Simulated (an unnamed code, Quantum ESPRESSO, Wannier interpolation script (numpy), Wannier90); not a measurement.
# Fe4N: anomalous Hall and Nernst conductivities from Wannier functions, part 4 of 4

How large a transverse current does the Berry curvature of Fe4N drive, and how does it follow the filling?

Quantum ESPRESSO and Wannier90; PBE, plane waves, spinors with spin–orbit coupling; Wannier interpolation.

So far. Step 9 (Berry-phase sums): On the meshes from coarse to fine the spin Hall component z:xy at 300 K reads -2, -19 and -22 (hbar/e) S/cm. The value is small, and the last step changes it by about 3.

## 10. Spin Hall conductivity by postw90

Level of this step: PBE plane-wave DFT on spinors with spin-orbit coupling, PseudoDojo norm-conserving fully relativistic potentials; Wannier interpolation, rigid bands, intrinsic parts; majority spin along the axis (Wannier90).

postw90 gives one component by its own formula, as a check of size and sign.

File w.win:

```
(the same file with)
berry = true
berry_task = shc
shc_method = qiao
berry_kmesh = 20 20 20
shc_alpha = 1
shc_beta = 2
shc_gamma = 3
kubo_adpt_smr = false
kubo_smr_fixed_en_width = 0.1
fermi_energy_min = 18.1060
fermi_energy_max = 20.1060
fermi_energy_step = 0.1
```

On the command line:

```
OMP_NUM_THREADS=1 mpirun -n 16 postw90.x w > shc.out
```

The program printed:

```text
[excerpt: banners, tables of k-points and intermediate centres left out]
                                    SYSTEM
                                    ------
                              Lattice Vectors (Ang)
                    a_1     3.673673   0.000000   0.000000
                    a_2     0.000000   3.673673   0.000000
                    a_3     0.000000   0.000000   3.673673
                   Unit Cell Volume:      49.57943  (Ang^3)
                        Reciprocal-Space Vectors (Ang^-1)
                    b_1     1.710328   0.000000   0.000000
                    b_2     0.000000   1.710328   0.000000
                    b_3     0.000000   0.000000   1.710328
 *----------------------------------------------------------------------------*
 |   Site       Fractional Coordinate          Cartesian Coordinate (Ang)     |
 +----------------------------------------------------------------------------+
 | fe   1   0.00000   0.50000   0.50000   |    0.00000   1.83684   1.83684    |
 | fe   2   0.50000   0.50000   0.00000   |    1.83684   1.83684   0.00000    |
 | fe   3   0.50000   0.00000   0.50000   |    1.83684   0.00000   1.83684    |
 | fe   4   0.00000   0.00000   0.00000   |    0.00000   0.00000   0.00000    |
 | n    1   0.50000   0.50000   0.50000   |    1.83684   1.83684   1.83684    |
 *----------------------------------------------------------------------------*
 *-------------------------------- POSTW90 -----------------------------------*
 |  Number of Wannier Functions               :                80             |
 |  Number of electrons per state             :                 1             |
 |  Scissor shift applied to conduction bands :             0.000             |
 |  Number of valence bands                   :       not defined             |
[... cut ...]
 +----------------------------------------------------------------------------+
 | Completeness relation is fully satisfied [Eq. (B1), PRB 56, 12847 (1997)]  |
 +----------------------------------------------------------------------------+
 |                  b_k Vectors (Ang^-1) and Weights (Ang^2)                  |
 |                  ----------------------------------------                  |
 |            No.         b_k(x)      b_k(y)      b_k(z)        w_b           |
 |            ---        --------------------------------     --------        |
 +----------------------------------------------------------------------------+
 |                           b_k Directions (Ang^-1)                          |
 |                           -----------------------                          |
 |            No.           x           y           z                         |
 |            ---        --------------------------------                     |
 +----------------------------------------------------------------------------+
 Reading restart information from file w.chk :
 written on   at 22:52:08 ... done
 Reading overlaps from w.mmn in get_AA_R
 Reading spin matrices from w.spn in get_SS_R : Created
 Reading spin matrices from w.spn in get_SHC_R : Created
 Reading overlaps from w.mmn in get_SHC_R
 Properties calculated in module  b e r r y
   * Spin Hall Conductivity
     Qiao's SHC (Phys.Rev.B 98.214402)
     Fermi energy scan
 Calculation started
   k-points       wall      diff
 Interpolation grid: 20 20 20
 Using fixed smearing
       fixed smearing width    0.100 eV
 Output data files related to Spin Hall conductivity:
   * w-shc-fermiscan.dat
 All done: postw90 exiting
[key lines of the parts left out:]
|  Fermi energy     :      21 steps from   18.106 to   20.106 eV             |
```

T = 0 K, mesh [20, 20, 20]. The spin Hall conductivity, z:xy by shift of the Fermi energy, zero at the Fermi energy typed for the model:

```csv
shift of the Fermi energy (eV),"spin Hall conductivity, z:xy ((hbar/e) S/cm)"
-1.000,79
-0.900,206
-0.800,69.8
-0.700,-65.1
-0.600,-85.5
-0.500,-108
-0.400,-54.3
-0.300,-48
-0.200,-42.2
-0.100,-137
0.000,-34.8
0.100,-142
0.200,-110
0.300,-138
0.400,-93.2
0.500,-137
0.600,7.6
0.700,-99.8
0.800,-150
0.900,-156
1.000,-67.5
```

The scan is centred on the Fermi energy typed for the model. At zero temperature and on this coarse mesh it is a rough check: at zero shift it gives -34.8, and the dense sum at 300 K gave -22.5 for this component. The two also damp close pairs of states differently (0.1 and 0.02 eV), which matters where spin–orbit splittings are that small.

## 11. A check by hand

The volume an atom is 9.92 Å³, and its cube root, d = 2.15 Å, serves as a length scale. One conductance quantum over that length gives (e²/h)/d = 3.874×10⁻⁵ S / 2.15×10⁻⁸ cm = 1802 S/cm. The computed -1264 S/cm is -0.70 of that. For a sample with a resistivity of 50 μΩ cm (σ = 2×10⁴ S/cm, a value assumed for the example) the Hall angle would be -1264/20000 = -6.3 %.

## 12. Outcome

| Property | Result |
| --- | --- |
| state | ferromagnetic |
| anomalous Hall conductivity at 300 K (yz, zx, xy) | 0, 0, -1264 S/cm |
| anomalous Nernst conductivity at 300 K | 0, 0, -2.5 A/(m K), in doubt |
| spin Hall conductivity z:xy (spin:current,field) at 300 K | -22 (hbar/e) S/cm |
| Wannier functions | 80, miss along the path 7.1 meV r.m.s. near the Fermi energy |

What this shows: At 300 K the intrinsic Hall conductivity along the spin axis is -1264 S/cm. The spin Hall conductivity z:xy is -22 (hbar/e) S/cm (in doubt, see below). In doubt: the Nernst value (not converged in the mesh) and the spin Hall value (on the coarsest mesh the averaging over the point group removed a part that isn't small against it). A shift of the Fermi energy by ±0.1 eV moves the largest component between -1532 and -883 S/cm, so doping, disorder or another functional can change it much. The curvature on the map reaches about 141 Å². The search found 1 touching points with a Chern number within 0.2 eV of the Fermi energy; their charges sum to +1, so the list is not whole. In the results only the spin Hall component with the spin along the moments is given; where spin–orbit splittings are small, it also hangs on the damping of close pairs (0.02 eV here). Only the intrinsic part is computed; wherever there are carriers, scattering adds side-jump and skew parts of either sign. The typed magnetic state was kept; it was not shown to be the lowest, and a real sample may order otherwise. The cell comes from a database of computed structures and need not be a phase that has been made.

[Logs and program files are shortened in this print: banners, set-up blocks, solver, clock and traceback lines can be left out without a mark of their own.]

[Logs are printed without paths, hosts, clocks, repeated set-up lines and the standing remarks that a program may print on its own settings, such as how far it seeks lower states.]

[Hosts, paths, dates, database ids (printed as entryN), source tags and the programs' standing remarks are cut or masked in the printed files.]

[Where a cell is said to come from a database of computed structures, the database is the Materials Project.]

[Lattice constants of own cells that a recipe calls measured were typed without a cited source.]

[This study's Quantum ESPRESSO runs used version 7.5.]
